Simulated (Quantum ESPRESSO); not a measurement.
# Monolayer T-PtS2: surface electronic structure

Wanted: the bands by layer, the work function or ionisation potential, and valence spectra of monolayer T-PtS2.

Calculated with Quantum ESPRESSO 7.5; DFT, PBEsol, plane waves, ultrasoft GBRV pseudopotentials, scalar-relativistic, in the first sound run; inputs show where later runs differ.

## Step 1: The structure

The cell holds 3 atoms: 2 S and 1 Pt. Cell: a = 3.543 Å, b = 3.543 Å, c = 17.288 Å, α = 90.0°, β = 90.0°, γ = 120.0°. It derives from PtS2. How the cell was made: sheets cut from a layered crystal; 1 sheet. Regions: L1, 1 atom (1 S); L2, 1 atom (1 Pt); L3, 1 atom (1 S). Vacuum lies along c.

## Step 2: Self-consistent run

The self-consistent run comes first.

Input file scf.in:

```
&control
  calculation = 'scf'
  prefix = 'pes'
  outdir = './tmp'
  pseudo_dir = './pp'
  tprnfor = .true.
/
&system
  ibrav = 0
  nat = 3
  ntyp = 2
  ecutwfc = 40.0
  ecutrho = 200.0
  occupations = 'smearing'
  nbnd = 22
  smearing = 'fd'
  degauss = 0.00147
/
&electrons
  conv_thr = 1.8e-08
  mixing_beta = 0.3
  electron_maxstep = 120
  mixing_mode = 'local-TF'
/
ATOMIC_SPECIES
S 32.0600 s_pbesol_v1.4.uspp.F.UPF
Pt 195.0840 pt_pbesol_v1.4.uspp.F.UPF
CELL_PARAMETERS angstrom
 3.543200190 0.000000000 0.000000000
 -1.771600100 3.068499950 0.000000000
 0.000000000 0.000000000 17.287617430
ATOMIC_POSITIONS crystal
S 0.333333330 0.666666670 0.569856050
Pt 0.000000000 0.000000000 0.500000000
S 0.666666670 0.333333330 0.430143950
K_POINTS automatic
12 12 1 0 0 0
```

The run is started by

```console
> OMP_NUM_THREADS=1 mpirun -n 4 pw.x -nk 4 -in scf.in > scf.out
```

The log of the run:

```text
Program PWSCF v.7.5 starts

     This program is part of the open-source Quantum ESPRESSO suite
     for quantum simulation of materials; please cite
         "P. Giannozzi et al., J. Phys.:Condens. Matter 21 395502 (2009);
         "P. Giannozzi et al., J. Phys.:Condens. Matter 29 465901 (2017);
         "P. Giannozzi et al., J. Chem. Phys. 152 154105 (2020);
          URL
     in publications or presentations arising from this work. More details at

     Parallel version (MPI & OpenMP), running on       4 processor cores
     Number of MPI processes:                 4
     Threads/MPI process:                     1

     MPI processes distributed on     1 nodes
     325021 MiB available memory on the printing compute node when the environment starts

     Current dimensions of program PWSCF are:
     Max number of different atomic species (ntypx) = 10
     Max number of k-points (npk) =  40000
     Max angular momentum in pseudopotentials (lmaxx) =  4
     Message from routine setup:
     using ibrav=0 with symmetry is DISCOURAGED, use correct ibrav instead

     K-points division:     npool     =       4
     Subspace diagonalization in iterative solution of the eigenvalue problem:
     a serial algorithm will be used

     G-vector sticks info
     --------------------
     sticks:   dense  smooth     PW     G-vecs:    dense   smooth      PW
     Sum         613     499    151                60507    43457    7219

     Using Slab Decomposition

     bravais-lattice index     =            0
     lattice parameter (alat)  =       6.6957  a.u.
     unit-cell volume          =    1268.3922 (a.u.)^3
     number of atoms/cell      =            3
     number of atomic types    =            2
     number of electrons       =        28.00
     number of Kohn-Sham states=           22
     kinetic-energy cutoff     =      40.0000  Ry
     charge density cutoff     =     200.0000  Ry
     scf convergence threshold =      1.8E-08
     mixing beta               =       0.3000
     number of iterations used =            8  local-TF  mixing
     Exchange-correlation= SLA  PW   PSX  PSC
                           (   1   4  10   8   0   0   0)

     celldm(1)=   6.695678  celldm(2)=   0.000000  celldm(3)=   0.000000
     celldm(4)=   0.000000  celldm(5)=   0.000000  celldm(6)=   0.000000

     crystal axes: (cart. coord. in units of alat)
               a(1) = (   1.000000   0.000000   0.000000 )
               a(2) = (  -0.500000   0.866025   0.000000 )
               a(3) = (   0.000000   0.000000   4.879097 )

     reciprocal axes: (cart. coord. in units 2 pi/alat)
               b(1) = (  1.000000  0.577351 -0.000000 )
               b(2) = (  0.000000  1.154701  0.000000 )
               b(3) = (  0.000000 -0.000000  0.204956 )

     PseudoPot. # 1 for S  read from file:
     ./pp/s_pbesol_v1.4.uspp.F.UPF
     Pseudo is Ultrasoft + core correction, Zval =  6.0
     Generated by new atomic code, or converted to UPF format
     Using radial grid of  907 points,  6 beta functions with:
                l(1) =   0
                l(2) =   0
                l(3) =   1
                l(4) =   1
                l(5) =   2
                l(6) =   2
     Q(r) pseudized with  8 coefficients,  rinner =    1.300   1.300   1.300
                                                       1.300   1.300

     PseudoPot. # 2 for Pt read from file:
     ./pp/pt_pbesol_v1.4.uspp.F.UPF
     Pseudo is Ultrasoft + core correction, Zval = 16.0
     Generated by new atomic code, or converted to UPF format
     Using radial grid of  985 points,  6 beta functions with:
                l(1) =   0
                l(2) =   0
                l(3) =   1
                l(4) =   1
                l(5) =   2
                l(6) =   2
     Q(r) pseudized with  8 coefficients,  rinner =    1.300   1.300   1.300
                                                       1.300   1.300

     atomic species   valence    mass     pseudopotential
     S                 6.00    32.06000     S ( 1.00)
     Pt               16.00   195.08400     Pt( 1.00)

     12 Sym. Ops., with inversion, found

   Cartesian axes

     site n.     atom                  positions (alat units)
         1        S      tau(   1) = (  -0.0000000   0.5773500   2.7803829  )
         2        Pt     tau(   2) = (   0.0000000   0.0000000   2.4395485  )
         3        S      tau(   3) = (   0.5000000   0.2886750   2.0987141  )

     number of k points=    19  Fermi-Dirac smearing, width (Ry)=  0.0015
                       cart. coord. in units 2pi/alat
        k(    1) = (   0.0000000   0.0000000   0.0000000), wk =   0.0138889
        k(    2) = (   0.0000000   0.0962251   0.0000000), wk =   0.0833333
        k(    3) = (   0.0000000   0.1924502   0.0000000), wk =   0.0833333
        k(    4) = (   0.0000000   0.2886753   0.0000000), wk =   0.0833333
        k(    5) = (   0.0000000   0.3849004   0.0000000), wk =   0.0833333
        k(    6) = (   0.0000000   0.4811254   0.0000000), wk =   0.0833333
        k(    7) = (   0.0000000  -0.5773505   0.0000000), wk =   0.0416667
        k(    8) = (   0.0833333   0.1443376   0.0000000), wk =   0.0833333
        k(    9) = (   0.0833333   0.2405627   0.0000000), wk =   0.1666667
        k(   10) = (   0.0833333   0.3367878   0.0000000), wk =   0.1666667
        k(   11) = (   0.0833333   0.4330129   0.0000000), wk =   0.1666667
        k(   12) = (   0.0833333   0.5292380   0.0000000), wk =   0.1666667
        k(   13) = (   0.1666667   0.2886753   0.0000000), wk =   0.0833333
        k(   14) = (   0.1666667   0.3849004   0.0000000), wk =   0.1666667
        k(   15) = (   0.1666667   0.4811254   0.0000000), wk =   0.1666667
        k(   16) = (   0.1666667   0.5773505   0.0000000), wk =   0.0833333
        k(   17) = (   0.2500000   0.4330129   0.0000000), wk =   0.0833333
        k(   18) = (   0.2500000   0.5292380   0.0000000), wk =   0.1666667
        k(   19) = (   0.3333333   0.5773505   0.0000000), wk =   0.0277778

     Dense  grid:    60507 G-vectors     FFT dimensions: (  32,  32, 150)

     Smooth grid:    43457 G-vectors     FFT dimensions: (  27,  27, 135)

     Estimated max dynamical RAM per process >      99.40 MB

     Estimated total dynamical RAM >     353.27 MB

     Initial potential from superposition of free atoms

     starting charge      27.4999, renormalised to      28.0000

     negative rho (up, down):  1.787E-01 0.000E+00
     Starting wfcs are   20 randomized atomic wfcs +    2 random wfcs

     total cpu time spent up to now is        1.5 secs

     per-process dynamical memory:    52.7 Mb

[...]
total cpu time spent up to now is       10.1 secs

     total energy              =    -258.66220789 Ry
     estimated scf accuracy    <       0.00033198 Ry

     iteration #  8     ecut=    40.00 Ry     beta= 0.30
     Davidson diagonalization with overlap
     ethr =  1.19E-06,  avg # of iterations =  5.5

     negative rho (up, down):  1.722E-01 0.000E+00

     total cpu time spent up to now is       11.4 secs

     total energy              =    -258.66188292 Ry
     estimated scf accuracy    <       0.00055296 Ry

     iteration #  9     ecut=    40.00 Ry     beta= 0.30
     Davidson diagonalization with overlap
     ethr =  1.19E-06,  avg # of iterations =  9.2

     negative rho (up, down):  1.701E-01 0.000E+00

     total cpu time spent up to now is       12.8 secs

     total energy              =    -258.66195276 Ry
     estimated scf accuracy    <       0.00003397 Ry

     iteration # 10     ecut=    40.00 Ry     beta= 0.30
     Davidson diagonalization with overlap
     ethr =  1.21E-07,  avg # of iterations =  5.9

     negative rho (up, down):  1.684E-01 0.000E+00

     total cpu time spent up to now is       14.1 secs

     total energy              =    -258.66189240 Ry
     estimated scf accuracy    <       0.00014881 Ry

     iteration # 11     ecut=    40.00 Ry     beta= 0.30
     Davidson diagonalization with overlap
     ethr =  1.21E-07,  avg # of iterations =  6.6

     negative rho (up, down):  1.684E-01 0.000E+00

     total cpu time spent up to now is       15.4 secs

     total energy              =    -258.66191098 Ry
     estimated scf accuracy    <       0.00000298 Ry

     iteration # 12     ecut=    40.00 Ry     beta= 0.30
     Davidson diagonalization with overlap
     ethr =  1.07E-08,  avg # of iterations =  1.7

     negative rho (up, down):  1.684E-01 0.000E+00

     total cpu time spent up to now is       16.5 secs

     total energy              =    -258.66191067 Ry
     estimated scf accuracy    <       0.00000176 Ry

     iteration # 13     ecut=    40.00 Ry     beta= 0.30
     Davidson diagonalization with overlap
     ethr =  6.28E-09,  avg # of iterations =  2.0

     negative rho (up, down):  1.685E-01 0.000E+00

     total cpu time spent up to now is       17.3 secs

     End of self-consistent calculation

          k = 0.0000 0.0000 0.0000 (  5393 PWs)   bands (ev):

   -54.5521 -54.5521 -54.4395 -15.8865 -13.4465  -7.4520  -7.4520  -6.9865
    -4.6498  -4.6498  -2.4000  -2.3315  -1.9305  -1.9305   1.6987   1.6987
     3.7708   4.0417   4.5843   4.6200   6.1103   6.4701

          k = 0.0000 0.0962 0.0000 (  5433 PWs)   bands (ev):

   -54.5536 -54.5525 -54.4393 -15.7953 -13.4726  -7.4366  -7.3945  -6.9067
    -4.7866  -4.7233  -2.8345  -2.1865  -1.8876  -1.7227   1.2354   1.5690
     3.9523   4.2893   4.7970   4.8799   6.1611   6.5409

          k = 0.0000 0.1925 0.0000 (  5420 PWs)   bands (ev):

   -54.5577 -54.5535 -54.4388 -15.5325 -13.5439  -7.3769  -7.2394  -6.6819
    -5.2286  -4.8726  -3.3978  -1.8861  -1.8702  -1.6560   0.4408   1.3305
     4.3805   4.6937   5.1708   5.2776   6.1592   6.7556

          k = 0.0000 0.2887 0.0000 (  5418 PWs)   bands (ev):

   -54.5633 -54.5549 -54.4381 -15.1347 -13.6399  -7.2848  -7.0435  -6.4284
    -5.8138  -4.9502  -3.7180  -2.0782  -2.0512  -1.7677   0.1552   1.2254
     4.5080   5.0105   5.2816   5.9031   6.6408   7.0124

          k = 0.0000 0.3849 0.0000 (  5420 PWs)   bands (ev):

   -54.5689 -54.5564 -54.4373 -14.6780 -13.7291  -7.4661  -6.8924  -6.4686
    -5.7153  -4.8189  -3.8216  -2.8243  -2.5569  -2.0644   0.5609   1.2963
     4.0340   5.6837   5.8794   6.1168   6.8007   7.5660

          k = 0.0000 0.4811 0.0000 (  5422 PWs)   bands (ev):

   -54.5730 -54.5574 -54.4368 -14.3028 -13.7713  -7.9880  -6.8274  -6.1554
    -5.4695  -4.4328  -3.7729  -3.4676  -3.1882  -2.5941   1.0627   1.4140
     3.8812   5.2923   6.5808   6.7236   7.5880   7.9481

          k = 0.0000-0.5774 0.0000 (  5454 PWs)   bands (ev):

   -54.5745 -54.5578 -54.4366 -14.1689 -13.7636  -8.2287  -6.8145  -5.7968
    -5.5688  -3.9304  -3.8559  -3.7735  -3.3705  -3.0492   1.2752   1.4657
     3.9071   5.0120   6.8164   7.4658   7.9547   8.0358

          k = 0.0833 0.1443 0.0000 (  5435 PWs)   bands (ev):

   -54.5563 -54.5533 -54.4389 -15.6181 -13.5214  -7.3948  -7.2914  -6.7550
    -4.9787  -4.9370  -3.2708  -1.9619  -1.8511  -1.6470   0.7259   1.2671
     4.2554   4.5779   5.1296   5.3997   6.0054   6.6656

          k = 0.0833 0.2406 0.0000 (  5415 PWs)   bands (ev):

[...]
4.7398   4.9760   5.3333   5.6942   6.3675   6.8838

          k = 0.0833 0.3368 0.0000 (  5417 PWs)   bands (ev):

[...]
4.5650   5.4385   5.6419   6.3185   6.7201   7.3469

          k = 0.0833 0.4330 0.0000 (  5414 PWs)   bands (ev):

[...]
4.1963   5.8273   6.2634   6.4756   7.2293   7.8317

          k = 0.0833 0.5292 0.0000 (  5420 PWs)   bands (ev):

[...]
4.1130   5.4515   6.8729   7.2427   7.8609   7.9210

          k = 0.1667 0.2887 0.0000 (  5401 PWs)   bands (ev):

[...]
5.2192   5.3754   5.4704   6.2892   6.6708   7.2953

          k = 0.1667 0.3849 0.0000 (  5408 PWs)   bands (ev):

[...]
4.9567   5.8415   6.0869   6.9487   7.1376   7.5644

          k = 0.1667 0.4811 0.0000 (  5418 PWs)   bands (ev):

[...]
4.7006   6.1795   6.7652   7.1437   7.6894   8.1889

          k = 0.1667 0.5774 0.0000 (  5424 PWs)   bands (ev):

   -54.5727 -54.5612 -54.4364 -14.0313 -13.7959  -7.9215  -6.9364  -5.9653
    -5.3654  -5.0710  -4.0058  -3.9458  -2.7708  -2.4245   0.7198   1.0535
     4.6467   6.1528   7.2637   7.4753   7.6429   8.3217

          k = 0.2500 0.4330 0.0000 (  5413 PWs)   bands (ev):

   -54.5703 -54.5619 -54.4366 -14.1396 -13.8216  -7.4362  -6.9692  -6.3911
    -5.4659  -5.4023  -3.8567  -3.5393  -2.9078  -1.8712   0.2976   0.9979
     5.2139   6.0286   6.8865   7.6603   7.7208   7.9558

          k = 0.2500 0.5292 0.0000 (  5414 PWs)   bands (ev):

   -54.5706 -54.5643 -54.4363 -13.9311 -13.8337  -7.5487  -6.9871  -6.5098
    -5.2667  -5.2480  -4.1041  -3.8861  -2.6789  -2.1687   0.4194   0.8580
     5.1906   6.6598   7.2769   7.6794   8.1096   8.2753

          k = 0.3333 0.5774 0.0000 (  5409 PWs)   bands (ev):

   -54.5679 -54.5679 -54.4362 -13.8459 -13.8459  -7.2147  -7.0066  -7.0066
    -5.1742  -5.1742  -4.2411  -3.9617  -2.3794  -2.3794   0.5565   0.5565
     5.3540   7.3865   7.3866   7.7394   7.7564   8.5215

     the Fermi energy is    -0.7037 ev

!    total energy              =    -258.66191106 Ry
     estimated scf accuracy    <       0.00000001 Ry
     smearing contrib. (-TS)   =       0.00000000 Ry
     internal energy E=F+TS    =    -258.66191106 Ry

     The total energy is F=E-TS. E is the sum of the following terms:
     one-electron contribution =    -965.04599619 Ry
     hartree contribution      =     485.68619580 Ry
     xc contribution           =     -73.32851480 Ry
     ewald contribution        =     294.02640413 Ry

     convergence has been achieved in  13 iterations

     negative rho (up, down):  1.685E-01 0.000E+00

     Forces acting on atoms (cartesian axes, Ry/au):

     atom    1 type  1   force =    -0.00000000   -0.00000000    0.00196725
     atom    2 type  2   force =     0.00000000    0.00000000    0.00000000
     atom    3 type  1   force =    -0.00000000   -0.00000000   -0.00196725

     Total force =     0.002782     Total SCF correction =     0.000065

     XML data file, charge density, pseudopotentials, collected wavefunctions

     Called by init_run:

     Called by electrons:

     Called by c_bands:

     Called by *egterg:

     Called by h_psi:
                                        0.00s GPU  (     338 calls)

     General routines

     Parallel routines

=------------------------------------------------------------------------------=
   JOB DONE.
=------------------------------------------------------------------------------=
```

Run time: 18 s. Hardware: 4 MPI ranks of Intel Xeon Platinum 8488C (Sapphire Rapids), shared host; 72 s of CPU time.

Numbers from this step:

```yaml
free_energy: -3519.2746 eV
fermi_energy: -0.7037 eV
gap_on_the_k_mesh: 1.770 eV
```

## Step 3: Planar potential and vacuum level

pp.x writes the bare plus Hartree potential and average.x takes its planar mean, whose flat part in the vacuum is the vacuum level.

Input file pp.in:

```
&inputpp
  prefix = 'pes'
  outdir = './tmp'
  filplot = 'v.dat'
  plot_num = 11
/
```

Input file average.in:

```
1
v.dat
1.0
400
3
3.779
```

The run is started by

```console
> OMP_NUM_THREADS=1 pp.x -in pp.in > pp.out
> OMP_NUM_THREADS=1 average.x < average.in > average.out
```

The log of the run:

```text
[banner, memory and clock lines left out]
Program POST-PROC v.7.5 starts

          URL

     ./tmp/pes.save/

     IMPORTANT: XC functional enforced from input :
     Exchange-correlation= PBESOL
                           (   1   4  10   8   0   0   0)
     Any further DFT definition will be discarded
     Please, verify this is what you really want

     G-vector sticks info

     negative rho (up, down):  1.685E-01 0.000E+00

     Calling punch_plot, plot_num =  11
     Writing data to file  v.dat
     Message from routine chdens:
     namelist plot not found or invalid, exiting
```

Wall time 3 s (1 MPI rank).

This step gave:

* ionisation potential, upper face: 6.341 eV
* upper vacuum level less the lowest empty level (Kohn–Sham affinity): 4.571 eV
* ionisation potential, lower face: 6.341 eV

From the valence-band maximum. Table of planar mean, electrostatic potential by z:

z (Å), planar mean, electrostatic potential (eV) and a bar from the least value:
```
        0        6.3 ##############################
        1        6.3 ##############################
        2        6.3 ##############################
        3        6.3 ##############################
        4        6.3 ##############################
        5        6.3 ##############################
        6        5.9 #############################
        7       -3.6 ##############
        8       -9.1 #####
        9      -12.4 
       10       -9.1 #####
       11        5.1 ############################
       12        6.3 ##############################
       13        6.3 ##############################
       14        6.3 ##############################
       15        6.3 ##############################
       16        6.3 ##############################
       17        6.3 ##############################
```

(Part 1 of 5 ends here.)

[Logs are printed without paths, hosts, clocks, repeated set-up lines and the standing remarks that a program may print on its own settings, such as how far it seeks lower states.]

[Hosts, paths, dates, database ids (printed as entryN), source tags and the programs' standing remarks are cut or masked in the printed files.]

[Maps of the electrostatic potential energy from the unnamed code leave out the sawtooth potential of an applied field or a dipole correction, so their vacuum need not be flat; work functions include it.]
